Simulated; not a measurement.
# SiO2 (Ima2): a band-gap study from LDA to G0W0 at the band limit, part 3 of 3

Aim: a best estimate of the quasiparticle gap of SiO2 (Ima2), with each correction and its cost laid out.

Density functionals, hybrids, G0W0, plane waves, PAW. Known limits of the many-body steps: not at the basis limit; coarse k mesh.

So far. Step 9 (G0W0, 4×4×4 mesh, 1014 empty bands, screening to 170 …): Against the run with 4×4×4 mesh, 471 empty bands, screening to 102 eV, PAW set soft_1 files, the gap moves by +0.21 eV. Step 10 (G0W0@LDA, 2×2×2 mesh, 471 empty bands, screening to 102 …): Against the run with 4×4×4 mesh, 471 empty bands, screening to 102 eV, PAW set soft_1 files, the gap moves by +0.04 eV.

In doubt: masses and optical values from hybrid runs of this build are listed as unsure (steps 11, 14), which bears on the screening that GW takes from such a start.

## 11. G0W0@HSE06, 4×4×4 mesh, 471 empty bands, screening to 102 eV, PAW set soft_1 files

One-shot GW remembers its start. Another functional's orbitals and levels show by how much.

This step: G0W0 on HSE06, plane waves, PAW; PAW set soft_1.

input.yaml

```yaml
crystal:
  lattice:
    - [-5.1085, 3.97895, 2.47825]
    - [5.1085, -3.97895, 2.47825]
    - [5.1085, 3.97895, -2.47825]
  atoms:
    - { symbol: Si, position: [0.8566, 0.60183, 0.45843] }
    - { symbol: Si, position: [0.1434, 0.39817, 0.54157] }
    - { symbol: Si, position: [0.8566, 0.89817, 0.75477] }
    - { symbol: Si, position: [0.1434, 0.10183, 0.24523] }
    - { symbol: O, position: [0.87536, 0.7641, 0.26992] }
    - { symbol: O, position: [0.49418, 0.60544, 0.73008] }
    - { symbol: O, position: [0.87536, 0.10544, 0.61126] }
    - { symbol: O, position: [0.49418, 0.2641, 0.38874] }
    - { symbol: O, position: [0.9661, 0.79157, 0.67453] }
    - { symbol: O, position: [0.11704, 0.29157, 0.32547] }
    - { symbol: O, position: [0.09431, 0.59431, 0.5] }
    - { symbol: O, position: [0.09431, 0.09431, 0.0] }
kpoints:
  mp_grid: { grid: [4, 4, 4] }
hamiltonian:
  xc: hse06
  pseudopotentials: { kind: paw, paw: { folder: soft_1 } }
scf:
  occupations: { method: fixed }
gw:
  n_empty_bands: 471
  ecut_chi: 102
  qp_bands: [v4, c4]
  qp_kpoints: band_edges
  screening: { model: contour_deformation }
```

Started as:

```sh
$ dft run input.yaml --threads 3 --pin off --max-ram 92160MiB --backend cuda --events-out ev --progress --plain --runs-dir out --devices 1 --max-vram 13GiB
```

Numbers of over 12 decimals in the logs are rounded to 6 here.

The log of the run:

```text
GPUs: using 1 of 1 available (devices: 1).
[...]
GPU FFT provider: cuFFT
GPU libraries: cuBLAS 13.8.2, cuFFT 12.4.0, cuSOLVER 12.3.4
Crystal: 12 atoms, lattice volume = 201.496 Å³
Basis set: ecut = 420 eV, 3965 PW (Γ)
Bands: 44, of which v1, the nominal top of the filled ones, is band 32 counted from 1 (31 counted from 0)
Symmetry: 4 space group operations
[...]
k-points: 18 of 64 (time reversal used)
[...]
0    35      9.7470    -4.3778    -2.7676    -8.1871  0.8957    10.7931    10.7886  root
     0    36      9.9151    -7.2761    -3.1093   -11.8182  0.8848    11.3571    11.3479  root
[...]
17    33      8.0197    -4.1021    -2.2311    -7.1919  0.9094     8.8810     8.8784  root
    17    34      8.1351    -6.9434    -2.8833   -11.0693  0.8915     9.3840     9.3778  root
    17    35      8.7148    -6.1720    -2.7659   -10.1230  0.8933     9.9056     9.8999  root
    17    36      9.0886    -6.4223    -2.7801   -10.4358  0.8915    10.3283    10.3220  root
[key lines of the parts left out:]
Free energy (F): -7097.551498 eV
Fermi energy:    -1.402885 eV
```

It took 2.9 min on 1 × NVIDIA H100 80GB HBM3 (shared by 6 runs) with 3 threads of AMD EPYC 7R13 (Zen 3), shared host; peak memory 3 GiB; 3.7 min of CPU time.

Numbers from this step:

```yaml
bands_summed: 503
rpa_eps_infinity_on_this_mesh_eigenvalues: 1.786, 1.826, 1.851
plane_waves_in_the_screening_matrix: 483
g0w0_gap_on_the_mesh: 9.373 eV
k_of_the_valence_top: 0, -0.5, -0.5
k_of_the_conduction_bottom: 0, 0, 0
starting_gap_on_the_mesh: 7.490 eV
least_direct_g0w0_gap_on_the_computed_points: 9.715 eV
```

Against the run with 4×4×4 mesh, 471 empty bands, screening to 102 eV, PAW set soft_1 files on LDA, the gap moves by +0.66 eV, while the start moved by +1.86 eV.

## 12. G0W0@LDA, 4×4×4 mesh, 471 empty bands, screening to 102 eV, plasmon pole, PAW set soft_1 files

A plasmon pole stands in for the full frequency dependence of the screening; this run shows what that costs in accuracy.

This step: G0W0 on LDA, plane waves, PAW; PAW set soft_1.

Edit input.yaml of step 11 so:

```diff
@@ -21,4 +21,4 @@
 hamiltonian:
-  xc: hse06
-  pseudopotentials: { kind: paw, paw: { folder: soft_1 } }
+  xc: lda
+  pseudopotentials: { kind: paw, paw: { folder: soft_1 }, xc_functional: pbe }
 scf:
@@ -30,2 +30,2 @@
   qp_kpoints: band_edges
-  screening: { model: contour_deformation }
+  screening: { model: godby_needs }
```

The log of the run:

```text
GPUs: using 1 of 1 available (devices: 1).
[...]
GPU FFT provider: cuFFT
GPU libraries: cuBLAS 13.8.2, cuFFT 12.4.0, cuSOLVER 12.3.4
Crystal: 12 atoms, lattice volume = 201.496 Å³
Basis set: ecut = 420 eV, 3965 PW (Γ)
Bands: 44, of which v1, the nominal top of the filled ones, is band 32 counted from 1 (31 counted from 0)
Symmetry: 4 space group operations
[...]
k-points: 18 of 64 (time reversal used)
[...]
0    36      8.7502    -8.7380    -3.7439   -14.7399  0.8565    11.0324    11.0080  root
[...]
17    33      7.0862    -7.9279    -3.2990   -13.1166  0.8668     8.9916     8.9759  root
    17    34      7.1689    -7.0701    -3.0873   -11.9223  0.8703     8.9472     8.9338  root
    17    35      7.8616    -4.7100    -2.5935    -8.6928  0.8875     9.2587     9.2510  root
    17    36      8.0395    -7.7468    -3.2751   -12.9888  0.8644    10.0241    10.0064  root
[key lines of the parts left out:]
SCF converged after 10 iterations
Free energy (F): -6890.542976 eV
Fermi energy:    -0.399585 eV
```

Elapsed: 2.4 min, on 1 × NVIDIA H100 80GB HBM3 (shared by 6 runs) with 3 threads; peak memory 4.1 GiB; 5.4 min of CPU time.

This step gave:

* bands summed: 503
* plasmon-pole fit frequency: 20.93 eV
* RPA ε∞ on this mesh (eigenvalues): 1.976, 2.036, 2.074
* plane waves in the screening matrix: 483
* G0W0 gap on the mesh: 8.687 eV
* k of the valence top: 0, -0.5, -0.5
* k of the conduction bottom: 0, 0, 0
* starting gap on the mesh: 5.628 eV
* least direct G0W0 gap on the computed points: 9.022 eV

Against the run with 4×4×4 mesh, 471 empty bands, screening to 102 eV, PAW set soft_1 files, the gap moves by −0.03 eV.

## 13. G0W0@LDA, 4×4×4 mesh, 471 empty bands, screening to 102 eV, hard PAW files

Other atomic data (hard PAW) test the pseudisation: the cutoff goes from 420 to 930 eV, with the same valence electrons.

This step: G0W0 on LDA, plane waves, PAW.

Edit input.yaml of step 12 so:

```diff
@@ -22,3 +22,3 @@
   xc: lda
-  pseudopotentials: { kind: paw, paw: { folder: soft_1 }, xc_functional: pbe }
+  pseudopotentials: { kind: paw, source: dft }
 scf:
@@ -30,2 +30,2 @@
   qp_kpoints: band_edges
-  screening: { model: godby_needs }
+  screening: { model: contour_deformation }
```

The log of the run:

```text
GPUs: using 1 of 1 available (devices: 1).
[...]
GPU FFT provider: cuFFT
GPU libraries: cuBLAS 13.8.2, cuFFT 12.4.0, cuSOLVER 12.3.4
Crystal: 12 atoms, lattice volume = 201.496 Å³
Basis set: ecut = 930 eV, 13019 PW (Γ)
Bands: 44, of which v1, the nominal top of the filled ones, is band 32 counted from 1 (31 counted from 0)
Symmetry: 4 space group operations
[...]
k-points: 18 of 64 (time reversal used)
[...]
0    36      8.7665    -8.6991    -3.8029   -14.7082  0.8517    11.0080    10.9726  root
[...]
17    33      7.1042    -7.9159    -3.3305   -13.1024  0.8635     8.9815     8.9602  root
    17    34      7.1894    -7.0331    -3.1129   -11.8741  0.8672     8.9355     8.9175  root
    17    35      7.8780    -4.7157    -2.6249    -8.7124  0.8829     9.2606     9.2498  root
    17    36      8.0525    -7.7221    -3.3187   -12.9715  0.8603    10.0076     9.9832  root
[key lines of the parts left out:]
SCF converged after 10 iterations
Free energy (F): -6890.299864 eV
Fermi energy:    -0.384231 eV
```

Run time: 87 s. Hardware: 1 × NVIDIA H100 80GB HBM3 (shared by 6 runs) with 3 threads; peak memory 4 GiB; 2.3 min of CPU time.

Numbers from this step:

```
bands summed                                 : 503
RPA ε∞ on this mesh (eigenvalues)            : 1.975, 2.034, 2.072
plane waves in the screening matrix          : 483
G0W0 gap on the mesh                         : 8.735 eV
k of the valence top                         : 0, -0.5, -0.5
k of the conduction bottom                   : 0, 0, 0
starting gap on the mesh                     : 5.631 eV
least direct G0W0 gap on the computed points : 9.064 eV
```

Against the run with 4×4×4 mesh, 471 empty bands, screening to 102 eV, PAW set soft_1 files, the gap moves by +0.019 eV.

## 14. G0W0@PBE0, 4×4×4 mesh, 471 empty bands, screening to 102 eV, PAW set soft_1 files

This step: G0W0 on PBE0, plane waves, PAW; PAW set soft_1.

Edit input.yaml of step 13 so:

```diff
@@ -21,4 +21,4 @@
 hamiltonian:
-  xc: lda
-  pseudopotentials: { kind: paw, source: dft }
+  xc: pbe0
+  pseudopotentials: { kind: paw, paw: { folder: soft_1 } }
 scf:
```

The log of the run:

```text
GPUs: using 1 of 1 available (devices: 1).
[...]
GPU FFT provider: cuFFT
GPU libraries: cuBLAS 13.8.2, cuFFT 12.4.0, cuSOLVER 12.3.4
Crystal: 12 atoms, lattice volume = 201.496 Å³
Basis set: ecut = 420 eV, 3965 PW (Γ)
Bands: 44, of which v1, the nominal top of the filled ones, is band 32 counted from 1 (31 counted from 0)
Symmetry: 4 space group operations
[...]
k-points: 18 of 64 (time reversal used)
[...]
0    35     10.1147    -4.3583    -2.6749    -7.7912  0.9013    10.8749    10.8728  root
     0    36     10.2968    -7.2448    -3.0030   -11.3952  0.8908    11.4495    11.4443  root
[...]
17    33      8.3810    -4.0511    -2.1477    -6.7628  0.9147     8.9460     8.9450  root
    17    34      8.5105    -6.9290    -2.7911   -10.6775  0.8970     9.4711     9.4678  root
    17    35      9.0825    -6.1814    -2.6814    -9.7692  0.8987     9.9919     9.9889  root
    17    36      9.4652    -6.3886    -2.6841   -10.0160  0.8973    10.4117    10.4084  root
[key lines of the parts left out:]
Free energy (F): -7098.955456 eV
Fermi energy:    -1.808754 eV
```

The job ended after 2.1 min (1 × NVIDIA H100 80GB HBM3 (shared by 6 runs) with 3 threads; peak memory 3 GiB).

Numbers from this step:

```
bands summed                                 : 503
RPA ε∞ on this mesh (eigenvalues)            : 1.751, 1.788, 1.812
plane waves in the screening matrix          : 483
G0W0 gap on the mesh                         : 9.571 eV
k of the valence top                         : 0, -0.5, -0.5
k of the conduction bottom                   : 0, 0, 0
starting gap on the mesh                     : 8.256 eV
least direct G0W0 gap on the computed points : 9.916 eV
```

Against the run with 4×4×4 mesh, 471 empty bands, screening to 102 eV, PAW set soft_1 files on HSE06, the gap moves by +0.20 eV, while the start moved by +0.77 eV.

## 15. The ladder

Times are wall times on 1 × NVIDIA H100 80GB HBM3 (shared by 6 runs) with 3 threads of AMD EPYC 7R13 (Zen 3), shared host, good to a factor of about two. G0W0 rows are gaps on the mesh, lowered by the amount that the mesh misses the start's edges, a rough step that assumes the same correction there.

```
                                   level  gap (eV)  least direct gap (eV)     time
                                     LDA      5.63                   5.91     18 s
                                  r2SCAN      6.47                   6.75     17 s
                                   HSE06      7.49                   7.78     70 s
                                    PBE0      8.26                   8.55     49 s
              G0W0@LDA (166 empty bands)      8.60                      -     41 s
              G0W0@LDA (471 empty bands)      8.72                      -     66 s
             G0W0@LDA (1014 empty bands)      8.93                      -  4.2 min
       G0W0@LDA (471 empty bands, 2×2×2)      8.75                      -     18 s
            G0W0@HSE06 (471 empty bands)      9.37                      -  2.9 min
G0W0@LDA (471 empty bands, plasmon pole)      8.69                      -  2.4 min
    G0W0@LDA (471 empty bands, hard PAW)      8.73                      -     87 s
             G0W0@PBE0 (471 empty bands)      9.57                      -  2.1 min
```

## 16. Adding up the best estimate

```
                                                                   term      eV  running total (eV)
                                             G0W0 on the mesh, top rung   8.927               8.927
to the limit, by a line in one over the bands through the two top rungs  +0.195               9.123
```

Changes that are not added in, each against a run with equal bands and cutoff:

```
                                                 change     eV
the coarser 2×2×2 mesh (change of the correction alone)  +0.04
                                            start HSE06  +0.66
                plasmon pole in place of full frequency  −0.03
                                         hard PAW files  +0.02
                                             start PBE0  +0.86
```

## 17. What came out

- LDA gap: 5.63 eV, indirect
- HSE06: 7.49 eV
- PBE0: 8.26 eV
- G0W0, top rung on the mesh: 8.93 eV
- best estimate, G0W0@LDA: 9.12 eV
- GW settings of the top rung: 4×4×4 mesh, 1014 empty bands, screening to 170 eV, PAW set soft_1 files
- known limits: one-shot GW, static lattice

**Reading.** The best estimate for G0W0@LDA is 9.12 eV, indirect by LDA, against 5.63 eV at the start. The pair of rungs below gives a limit −0.33 eV away. Of the changes left open the largest, +0.86 eV, comes from starting at PBE0. Among the functionals PBE0 comes nearest: −0.87 eV from the estimate. The RPA ε∞ on the GW mesh averages 2.0 against 2.1 from perturbation theory, which takes a denser mesh of its own and holds the xc response as well. All runs took 19 min, 81 % of it in G0W0.

[Paths, hosts, dates, memory and timing lines, banners, echoed tables and standing remarks are left out of the program output.]

[Logs are printed without paths, hosts, clocks, repeated set-up lines and the standing remarks that a program may print on its own settings, such as how far it seeks lower states.]

[Runs of the session that timed out or met a known fault of the program may be left out.]

[Cells called generated may have been cut or substituted from an entry of the Crystallography Open Database or the Materials Project.]

[Hosts, paths, dates, database ids (printed as entryN), source tags and the programs' standing remarks are cut or masked in the printed files.]
